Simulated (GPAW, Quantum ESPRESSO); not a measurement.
# Ti L₃-edge XANES of TiS2 (P-3m1), part 2 of 4

Aim: the Ti L₃ edge of TiS2 (P-3m1) by two routes, a Lanczos recursion (XSpectra) and a sum over empty bands (GPAW), to see which features are robust.

Quantum ESPRESSO 7.5 and GPAW 26.7.0; core-hole supercells, plane-wave PAW PBE.

So far. Step 2 (The field without a hole (Quantum ESPRESSO)): The mesh shows no gap, so the system is treated as a metal and the core electron is put at the Fermi level (neutral cell). Step 3 (Spectrum without a core hole, Ti atom 1 (Quantum …): Main maxima below 30 eV (height): 1.6 eV (5.24), 3.2 eV (3.74) and 9.5 eV (0.77). At an L edge the dipole rule selects empty d (and weakly s) states on the absorber, and the strong line at the onset measures the empty part of its d band.

The database entry behind the starting cell is an old determination (1949), so it need not match the best structure at ambient conditions.

### Step 6. The atom with a core hole (Quantum ESPRESSO)

Level of this step: all-electron atom with a core hole and its PAW potential, PBE, scalar-relativistic (Quantum ESPRESSO).

The frozen core must hold the hole, so the absorber gets a data set of its own.

Input file Ti.pbe-nx-kjpaw-2pch.ld1.in:

```
&input
   title='Ti', zed=22., rel=1, iswitch=3, dft='PBE',
   config='1s2 2s2 2p5 3s2 3p6 4s2 4p0 3d3'
/
&inputp
   file_pseudopw='Ti.pbe-nx-kjpaw-2pch.UPF', author='',
   lpaw=.true.,
   pseudotype=3,
   lloc=-1,
   rcloc=2.55,
   which_augfun='PSQ',
   rmatch_augfun_nc=.true.,
   nlcc=.true.,
   new_core_ps=.true.,
   rcore=1.3,
   tm=.true.,
   zval=5,
   lgipaw_reconstruction=.true., use_paw_as_gipaw=.true.
/
6
4S  1  0  2.00  0.00  2.00  2.75  0.0
4S  1  0  0.00  3.00  2.00  2.75  0.0
4P  2  1  0.00  0.00  2.00  2.75  0.0
4P  2  1  0.00  3.00  2.00  2.75  0.0
3D  3  2  3.00  0.00  1.20  2.30  0.0
3D  3  2  0.00  0.30  1.20  2.30  0.0
```

Run with:

```console
> ld1.x < Ti.pbe-nx-kjpaw-2pch.ld1.in > Ti.pbe-nx-kjpaw-2pch.ld1.out
```

What it wrote:

```text
     [... banner and references ...]
PAW data will be used for GIPAW calculation
     --------------------------- All-electron run ----------------------------

     Ti
     scalar relativistic calculation

     atomic number is 22.00
     dft =PBE   lsd =0 sic =0 latt =0  beta=0.20 tr2=1.0E-14
     Exchange-correlation= PBE
                           (   1   4   3   4   0   0   0)
     mesh =1177 r(mesh) = 100.37945 a.u. xmin = -7.00 dx = 0.01250
     1 Ry =  13.60569312 eV, c = 137.03599908

     n l     nl                  e(Ry)          e(Ha)          e(eV)
     1 0     1S 1( 2.00)      -362.1278      -181.0639     -4926.9998
     2 0     2S 1( 2.00)       -41.7264       -20.8632      -567.7163
     2 1     2P 1( 5.00)       -35.2282       -17.6141      -479.3040
[...]
final scf error:  8.8E-15 reached in  30 iterations

     Etot =   -1673.574584 Ry,    -836.787292 Ha,  -22770.142203 eV

     Ekin =    1687.839155 Ry,     843.919578 Ha,   22964.221584 eV
     Encl =   -3963.498721 Ry,   -1981.749360 Ha,  -53926.147291 eV
     Eh   =     683.038204 Ry,     341.519102 Ha,    9293.208194 eV
     Exc  =     -80.953222 Ry,     -40.476611 Ha,   -1101.424690 eV

     normalization and overlap integrals

     s(1S/1S) =  1.000000  <r> =   0.0695  <r2> =    0.0065  r(max) =   0.0455
     s(1S/2S) = -0.002228
     s(1S/3S) = -0.000814
     s(1S/4S) = -0.000214
     s(2S/2S) =  1.000000  <r> =   0.3200  <r2> =    0.1209  r(max) =   0.2649
[...]
s(2P/2P) =  1.000000  <r> =   0.2836  <r2> =    0.0989  r(max) =   0.2169
     s(2P/3P) = -0.000361
     s(2P/4P) = -0.000068
     s(3S/3S) =  1.000000  <r> =   0.9757  <r2> =    1.0984  r(max) =   0.8470
[...]
Ekin =    1687.839155 Ry,     843.919578 Ha,   22964.221584 eV
     Encl =   -3963.498721 Ry,   -1981.749360 Ha,  -53926.147291 eV
     Eh   =     683.038204 Ry,     341.519102 Ha,    9293.208194 eV
     Exc  =     -80.953222 Ry,     -40.476611 Ha,   -1101.424690 eV

     normalization and overlap integrals

[...]
s(2S/4S) = -0.000118
     s(2P/2P) =  1.000000  <r> =   0.2836  <r2> =    0.0989  r(max) =   0.2169
     s(2P/3P) = -0.000361
     s(2P/4P) = -0.000068
     s(3S/3S) =  1.000000  <r> =   0.9757  <r2> =    1.0984  r(max) =   0.8470
     s(3S/4S) = -0.000068
     s(3P/3P) =  1.000000  <r> =   1.0377  <r2> =    1.2697  r(max) =   0.8685
     s(3P/4P) = -0.000041
     s(4S/4S) =  1.000000  <r> =   3.4519  <r2> =   13.7784  r(max) =   2.8475
     s(4P/4P) =  1.000000  <r> =   4.7939  <r2> =   27.2255  r(max) =   3.7023
     s(3D/3D) =  1.000000  <r> =   1.3885  <r2> =    2.5904  r(max) =   0.8794

     ------------------------ End of All-electron run ------------------------

     ---------------------- Testing the pseudopotential ----------------------

     Ti
     scalar relativistic calculation

     atomic number is 22.00   valence charge is  5.00
     dft = SLA  PW   PBX  PBC   lsd =0 sic =0 latt =0  beta=0.20 tr2=1.0E-14
     mesh =1177 r(mesh) = 100.37945 xmin = -7.00 dx = 0.01250

     n l     nl             e AE (Ry)        e PS (Ry)    De AE-PS (Ry)
[...]
2 1     4P   1( 0.00)       -0.10677       -0.10677       -0.00000
     3 2     3D   1( 3.00)       -0.44595       -0.44595        0.00000

     eps = 1.4E-18  iter =  4

     Etot =   -1673.574584 Ry,    -836.787292 Ha,  -22770.142203 eV
     Etotps =   -87.926445 Ry,     -43.963222 Ha,   -1196.300226 eV

     Ekin =      31.693831 Ry,      15.846915 Ha,     431.216533 eV
     Encl =     -49.791881 Ry,     -24.895940 Ha,    -677.453046 eV
     Ehrt =      11.124825 Ry,       5.562413 Ha,     151.360959 eV
     Ecxc =     -80.953220 Ry,     -40.476610 Ha,   -1101.424671 eV
     (Ecc =     -16.759658 Ry,      -8.379829 Ha,    -228.026760 eV)

     ---------------------- End of pseudopotential test ----------------------
```

Elapsed: 0.91 s, on 1 MPI rank of Intel Xeon Platinum 8375C at 2.90GHz (Ice Lake), shared host; peak memory 0.13 GiB.

### Step 7. Supercell with XCH, Ti atom 1 (Quantum ESPRESSO)

The holes are 5.9 Å apart. The excited electron is kept in the cell, where it fills the lowest empty states and screens the hole.

Input file scf.in:

```
&control
   calculation='scf', prefix='x', pseudo_dir='../pp', outdir='tmp', tprnfor=.true.
/
&system
   ibrav=0, nat=9, ntyp=3, nbnd=30
   ecutwfc=40, ecutrho=330
   occupations='smearing', smearing='mv', degauss=0.015
/
&electrons
   conv_thr=9.0e-08, electron_maxstep=120
   mixing_beta=0.5
/
ATOMIC_SPECIES
Ti0 1.0 Ti.pbe-nx-kjpaw-2pch.UPF
Ti 1.0 Ti.pbe-nx-kjpaw.UPF
S 1.0 S.pbe-nl-kjpaw.UPF
CELL_PARAMETERS angstrom
  0.00000000 -5.90975736 0.00000000
  5.11800000 -2.95487868 0.00000000
  -1.70600000 2.95487868 5.69500000
ATOMIC_POSITIONS crystal
Ti0  0.00000000 0.00000000 0.00000000
Ti   0.33333333 0.33333333 0.00000000
Ti   0.66666667 0.66666667 0.00000000
S    0.91666667 0.58333333 0.75000000
S    0.25000000 0.91666667 0.75000000
S    0.58333333 0.25000000 0.75000000
S    0.75000000 0.08333333 0.25000000
S    0.08333333 0.41666667 0.25000000
S    0.41666667 0.75000000 0.25000000
K_POINTS automatic
5 5 5 0 0 0
```

Run with:

```console
> OMP_NUM_THREADS=1 mpirun --oversubscribe --bind-to none -np 4 pw.x -nk 4 -in scf.in > scf.out
```

What it wrote:

```text
     [... banner and references ...]
[banner, memory and clock lines left out]
using ibrav=0 with symmetry is DISCOURAGED, use correct ibrav instead

     G-vector sticks info

     bravais-lattice index     =            0
     lattice parameter (alat)  =      11.1678  a.u.
     unit-cell volume          =    1162.4125 (a.u.)^3
     number of atoms/cell      =            9
     number of atomic types    =            3
     number of electrons       =        49.00
     number of Kohn-Sham states=           30
     kinetic-energy cutoff     =      40.0000  Ry
     charge density cutoff     =     330.0000  Ry
     scf convergence threshold =      9.0E-08
     mixing beta               =       0.5000
     number of iterations used =            8  plain     mixing
     Exchange-correlation= SLA  PW   PBX  PBC
                           (   1   4   3   4   0   0   0)

     celldm(1)=  11.167823  celldm(2)=   0.000000  celldm(3)=   0.000000
     celldm(4)=   0.000000  celldm(5)=   0.000000  celldm(6)=   0.000000

     crystal axes: (cart. coord. in units of alat)
               a(1) = (   0.000000  -1.000000   0.000000 )
               a(2) = (   0.866025  -0.500000   0.000000 )
               a(3) = (  -0.288675   0.500000   0.963661 )

     reciprocal axes: (cart. coord. in units 2 pi/alat)
               b(1) = ( -0.577350 -1.000000  0.345903 )
               b(2) = (  1.154701  0.000000  0.345903 )
               b(3) = (  0.000000  0.000000  1.037710 )

     PseudoPot. #1 for Ti:     Pseudo is Projector augmented-wave + core cor, Zval =  5.0

     PseudoPot. #2 for Ti:     Pseudo is Projector augmented-wave + core cor, Zval =  4.0

[...]
total energy              =    -662.18509226 Ry
     estimated scf accuracy    <       0.00000013 Ry

     iteration # 16     ecut=    40.00 Ry     beta= 0.50
     Davidson diagonalization with overlap
     ethr =  2.63E-10,  avg # of iterations =  2.0

     End of self-consistent calculation

          k = 0.0000 0.0000 0.0000 (  4977 PWs)   bands (ev):

    -7.5853  -5.9575  -5.7414  -5.7414  -5.7192  -5.7192   0.8614   1.8538
     1.8538   1.8557   1.8557   2.2011   2.2340   3.3447   3.3447   3.3506
     3.3593   3.7909   3.7909   3.8813   3.8813   6.1664   6.1990   6.1990
     6.2626   6.2626   6.3295   7.2391   7.2391   7.2445

     [... bands of 22 further k-points ...]

     the Fermi energy is     6.1808 ev

!    total energy              =    -662.18509227 Ry
     total all-electron energy =     -9880.504642 Ry
     estimated scf accuracy    <          4.0E-09 Ry
     smearing contrib. (-TS)   =      -0.00481567 Ry
     internal energy E=F+TS    =    -662.18027661 Ry

     The total energy is F=E-TS. E is the sum of the following terms:
     one-electron contribution =      21.63293303 Ry
     hartree contribution      =      19.48358212 Ry
     xc contribution           =     -94.61043678 Ry
     ewald contribution        =    -145.71138481 Ry
     one-center paw contrib.   =    -462.97497017 Ry

     convergence has been achieved in  16 iterations

     Forces acting on atoms (cartesian axes, Ry/au):

     atom    1 type  1   force =     0.00000000    0.00000000    0.00000000
     atom    2 type  2   force =     0.00000000    0.00000000   -0.00013919
     atom    3 type  2   force =     0.00000000    0.00000000    0.00013919
[...]
atom    8 type  3   force =    -0.00803159    0.00465312   -0.00208267
     atom    9 type  3   force =     0.00804551    0.00462900   -0.00208267

     Total force =     0.023303     Total SCF correction =     0.000093

     XML data file, charge density, pseudopotentials, collected wavefunctions
```

Run time: 51 s. Hardware: 4 MPI ranks; peak memory 0.24 GiB.

Energy with the hole: -134431.114 eV, cores included.

### Step 8. Spectrum with XCH, Ti atom 1 (Quantum ESPRESSO)

The Lanczos recursion gives the spectrum without computing empty bands; each polarisation needs a run of its own on the full k mesh. xe0 is set between filled and empty states, and states below it are cut, here at the Fermi level, which holds the excited electron. The file of filecore holds the core orbital, taken from the hole-free data set.

Input file xspectra.in:

```
&input_xspectra
   calculation='xanes_dipole', edge='L3'
   prefix='x', outdir='tmp', xiabs=1, xe0=6.1808
   xonly_plot=.false., x_save_file='xanes.sav'
   xniter=3000, xcheck_conv=20, xerror=0.005
   xcoordcrys=.false., xepsilon(1)=1, xepsilon(2)=0, xepsilon(3)=0
/
&plot
   xnepoint=413, xemin=-10, xemax=45, terminator=.true., cut_occ_states=.true.
   xgamma=0.4
/
&pseudos
   filecore='../Ti.wfc'
/
&cut_occ
   cut_desmooth=0.1, cut_stepl=0.05, cut_stepu=0.05, cut_ierror=1e-5
/
6 6 6 0 0 0
```

xspectra_1.in, as its differences from xspectra.in of step 8:

```diff
@@ -5,3 +5,3 @@
    xniter=3000, xcheck_conv=20, xerror=0.005
-   xcoordcrys=.false., xepsilon(1)=1, xepsilon(2)=0, xepsilon(3)=0
+   xcoordcrys=.false., xepsilon(1)=0, xepsilon(2)=0, xepsilon(3)=1
 /
```

Run with:

```console
> OMP_NUM_THREADS=1 mpirun --oversubscribe --bind-to none -np 4 xspectra.x -nk 4 -in xspectra.in > xspectra.out
```

What it wrote:

```text
     [... banner and references ...]
Reading input_file

     calculation: xanes_dipole

     xepsilon  [cartesian coordinates]:   1.000000   0.000000   0.000000

     xonly_plot: FALSE
        => complete calculation: Lanczos + spectrum plot

     filecore (core-wavefunction file): ../Ti.wfc

     main plot parameters:
        cut_occ_states: TRUE
        gamma_mode:  constant
        -> using xgamma [eV]:  0.40
        xemin [eV]: -10.00
        xemax [eV]:  45.00
        xnepoint:  413
        xe0 [eV]:   6.180800 (energy zero read in input file)

     WARNING: variable ef_r is obsolete

                      Reading SCF save directory: x.save

     tmp/x.save/

     Exchange-correlation= PBE
                           (   1   4   3   4   0   0   0)

     G-vector sticks info

                           Getting the Fermi energy

     From SCF save directory:
        ehomo [eV]:    6.5004 (highest occupied level)
        elumo [eV]:    6.5616 (lowest occupied level)
        ef    [eV]:    6.5004

     -> ef (in eV) will be written in x_save_file

                           Energy zero of the spectrum

     -> ef will NOT be used as energy zero of the spectrum
       (because xe0 read in input file)

     G-vector sticks info

     bravais-lattice index     =            0
     lattice parameter (alat)  =      11.1678  a.u.
     unit-cell volume          =    1162.4125 (a.u.)^3
     number of atoms/cell      =            9
     number of atomic types    =            3
     number of electrons       =        49.00
     number of Kohn-Sham states=           30
     kinetic-energy cutoff     =      40.0000  Ry
     charge density cutoff     =     330.0000  Ry
     Exchange-correlation= PBE
                           (   1   4   3   4   0   0   0)

     celldm(1)=  11.167823  celldm(2)=   0.000000  celldm(3)=   0.000000
     celldm(4)=   0.000000  celldm(5)=   0.000000  celldm(6)=   0.000000

     crystal axes: (cart. coord. in units of alat)
               a(1) = (   0.000000  -1.000000   0.000000 )
               a(2) = (   0.866025  -0.500000   0.000000 )
               a(3) = (  -0.288675   0.500000   0.963661 )

     reciprocal axes: (cart. coord. in units 2 pi/alat)
               b(1) = ( -0.577350 -1.000000  0.345903 )
               b(2) = (  1.154701  0.000000  0.345903 )
               b(3) = (  0.000000  0.000000  1.037710 )

     PseudoPot. #1 for Ti:     Pseudo is Projector augmented-wave + core cor, Zval =  5.0

     PseudoPot. #2 for Ti:     Pseudo is Projector augmented-wave + core cor, Zval =  4.0

     ../pp/S.pbe-nl-kjpaw.UPF
     Pseudo is Projector augmented-wave + core cor, Zval =  6.0
     Shape of augmentation charge: PSQ
     Using radial grid of 1151 points,  4 beta functions with:
                l(1) =   0
                l(2) =   0
                l(3) =   1
                l(4) =   1
     Q(r) pseudized with 0 coefficients

     atomic species   valence    mass     pseudopotential
     Ti0               5.00     1.00000     Ti( 1.00)
     Ti                4.00     1.00000     Ti( 1.00)
     S                 6.00     1.00000     S ( 1.00)

      6 Sym. Ops., with inversion, found

   Cartesian axes

     site n.     atom                  positions (alat units)
         1        Ti0    tau(   1) = (   0.0000000   0.0000000   0.0000000  )
         2        Ti     tau(   2) = (   0.2886751  -0.5000000   0.0000000  )
         3        Ti     tau(   3) = (   0.5773503  -1.0000000   0.0000000  )
         4        S      tau(   4) = (   0.2886751  -0.8333333   0.7227454  )
         5        S      tau(   5) = (   0.5773503  -0.3333333   0.7227454  )
         6        S      tau(   6) = (   0.0000000  -0.3333333   0.7227454  )
         7        S      tau(   7) = (  -0.0000000  -0.6666667   0.2409151  )
         8        S      tau(   8) = (   0.2886751  -0.1666667   0.2409151  )
         9        S      tau(   9) = (   0.5773503  -0.6666667   0.2409151  )

     number of k points=   216  Marzari-Vanderbilt smearing, width (Ry)=  0.0150

     Number of k-points >= 100: set verbosity='high' to print them.

     Dense  grid:   117735 G-vectors     FFT dimensions: (  72,  72,  75)

     Smooth grid:    39775 G-vectors     FFT dimensions: (  45,  45,  54)

     The potential is recalculated from file :
     tmp/x.save/charge-density

     Starting wfcs are   51 atomic wfcs
     Checking if some PAW data can be deallocated...

               Reading core wavefunction file for the absorbing atom

     ../Ti.wfc successfully read

                              Attributing the PAW radii
                     for the absorbing atom [units: Bohr radius]

        PAW proj 1: r_paw(l= 0)= 4.12  (1.5*r_cut)
        PAW proj 2: r_paw(l= 0)= 4.12  (1.5*r_cut)
        PAW proj 3: r_paw(l= 1)= 4.12  (1.5*r_cut)
        PAW proj 4: r_paw(l= 1)= 4.12  (1.5*r_cut)
        PAW proj 5: r_paw(l= 2)= 3.45  (1.5*r_cut)
        PAW proj 6: r_paw(l= 2)= 3.45  (1.5*r_cut)

        NB: The calculation will not necessary use all these r_paw values.
            - For a edge in the electric-dipole approximation,
              only the r_paw(l=1) values are used.
            - For a K edge in the electric-quadrupole approximation,
              only the r_paw(l=2) values are used.

            - For a L2 or L3 edge in the electric-quadrupole approximation,

              all projectors (s, p and d) are used.

                          Starting XANES calculation
                     in the electric dipole approximation
     Method of calculation based on the Lanczos recursion algorithm
        - STEP 1: Construction of a kpoint-dependent Lanczos basis,
          in which the Hamiltonian is tridiagonal (each 'iter'
          corresponds to the calculation of one more Lanczos vector)
        - STEP 2: Calculation of the cross-section as a continued fraction
          averaged over the k-points.

     ... Begin STEP 1 ...

        Radial transition matrix element(s) used in the calculation of the
        initial vector of the Lanczos basis (|tilde{phi}_abs> normalized)
l =  2    Radial matrix element proj. ( 1)=    0.25674565
l =  2    Radial matrix element proj. ( 2)=    0.16932702
l =  0    Radial matrix element proj. ( 1)=    0.02242665
l =  0    Radial matrix element proj. ( 2)=    0.03417272
NB: the    54 k-point are not all listed below because npool=  4

               Lanczos Number                 1  of            4

        |-------------------------------------------------------------
        ! k-point #     1:  ( 0.0000,  0.0000,  0.0000),  0.0093,   1
        |-------------------------------------------------------------
        |   Norm of the initial Lanczos vector: 0.16832452E+00
        |   Estimated error at iter     20:   1.00905225
        |   Estimated error at iter     40:   0.48561999
        |   Estimated error at iter     60:   0.20807445
        |   Estimated error at iter     80:   0.22117081
        |   Estimated error at iter    100:   0.18630842
[...]
!   => CONVERGED at iter    320 with error=  0.00292988
        |-------------------------------------------------------------
        ! k-point #     2:  ( 0.0000,  0.0000,  0.1730),  0.0093,   1
        |-------------------------------------------------------------
        |   Norm of the initial Lanczos vector: 0.16831860E+00
[...]
|   Estimated error at iter    320:   0.01245227
        |   Estimated error at iter    340:   0.00788770
        |   Estimated error at iter    360:   0.00792859
        !   => CONVERGED at iter    380 with error=  0.00291441
        |-------------------------------------------------------------
     [... 213 further k-points ...]
        ! k-point #    54:  ( 0.2887, -0.1667,  1.0377),  0.0093,   1
        |-------------------------------------------------------------
        |   Norm of the initial Lanczos vector: 0.16830424E+00

     Results of STEP 1 successfully written in x_save_file
     x_save_file name:
     ->  xanes.sav
     x_save_file version:  2

     ... End STEP 1 ...

     ... Begin STEP 2 ...

     The spectrum is calculated using the following parameters:
        xe0 [eV]:    6.1808
        the occupied states are elimintate from the spectrum
        xemin [eV]: -10.00
        xemax [eV]:  45.00
        xnepoint:  413
        constant broadening parameter [eV]:    0.400
        Core level energy [eV]:  -453.8
         (from electron binding energy of neutral atoms in X-ray data booklet)

     Cross-section successfully written in xanes.dat

     ... End STEP 2 ...

                                END JOB XSpectra
```

The job ended after 12 min (4 MPI ranks; peak memory 0.2 GiB; 48 min of CPU time).

The Ti L₃ spectrum, Ti atom 1, excited-electron core hole (neutral cell) (energy from the energy zero of the input (xe0, at the border of filled and empty states); intensity scaled to a mean of 1 over the first 20 eV; the points at xe0, where the cut of filled states can leave a spike, are interpolated; polarised curves are means over the symmetry-equivalent atoms):

```
E (eV)  isotropic  ε ⊥ c  ε ∥ c
  -2.0       0.29   0.28   0.29
  -1.0       0.78   0.76   0.81
   0.0       4.42   4.35   4.57
   1.0       4.22   4.68   3.30
   2.0       3.47   3.32   3.78
   3.0       2.04   1.95   2.24
   4.0       0.70   0.69   0.73
   5.0       0.26   0.26   0.27
   6.0       0.20   0.20   0.19
   7.0       0.31   0.34   0.26
   8.0       0.49   0.52   0.43
   9.0       0.64   0.68   0.58
  10.0       0.57   0.56   0.59
  11.0       0.51   0.48   0.56
  12.0       0.53   0.53   0.54
  13.0       0.38   0.39   0.36
  14.0       0.32   0.33   0.31
  15.0       0.29   0.29   0.28
  16.0       0.30   0.30   0.31
  17.0       0.29   0.28   0.30
  18.0       0.30   0.29   0.30
  19.0       0.32   0.32   0.31
  20.0       0.34   0.33   0.35
  21.0       0.43   0.41   0.46
  22.0       0.41   0.40   0.43
  23.0       0.48   0.50   0.46
  24.0       0.40   0.41   0.36
  25.0       0.38   0.38   0.38
  26.0       0.42   0.43   0.40
  27.0       0.47   0.47   0.47
  28.0       0.49   0.50   0.48
  29.0       0.45   0.46   0.43
  30.0       0.44   0.42   0.49
  31.0       0.40   0.38   0.44
  32.0       0.38   0.36   0.42
```

Main maxima below 30 eV (height): 0.3 eV (6.03), 2.4 eV (4.73), 9.4 eV (0.74) and 27.4 eV (0.51). 

The total-energy difference is 456.71 eV. Two terms are added: -1.50 eV, since the hole is spin-paired here and a spin-polarised one costs that much less in the free atom (computed apart); −2.13 eV, a third of the tabulated L₂–L₃ splitting, since the scalar-relativistic hole is their mean. The photon energy is then 453.08 eV. The tabulated edge of the element is 453.8 eV. The functional leaves an error of a few eV in such absolute values.

(Continued in part 3 of 4.)

[Banner, clock and machine lines of the logs are left out without a mark of their own.]

[Logs are printed without paths, hosts, clocks, repeated set-up lines and the standing remarks that a program may print on its own settings, such as how far it seeks lower states.]

[Hosts, paths, dates, database ids (printed as entryN), source tags and the programs' standing remarks are cut or masked in the printed files.]

[Lists of maxima count a maximum above −3 eV only where it reaches 4 % of the highest in the window and stands out from its surroundings by 2 % of it (1.5 % where it reaches 55 %); shoulders and weaker maxima are passed over, and of the rest the first, up to two pre-edge ones and the few strongest are named.]
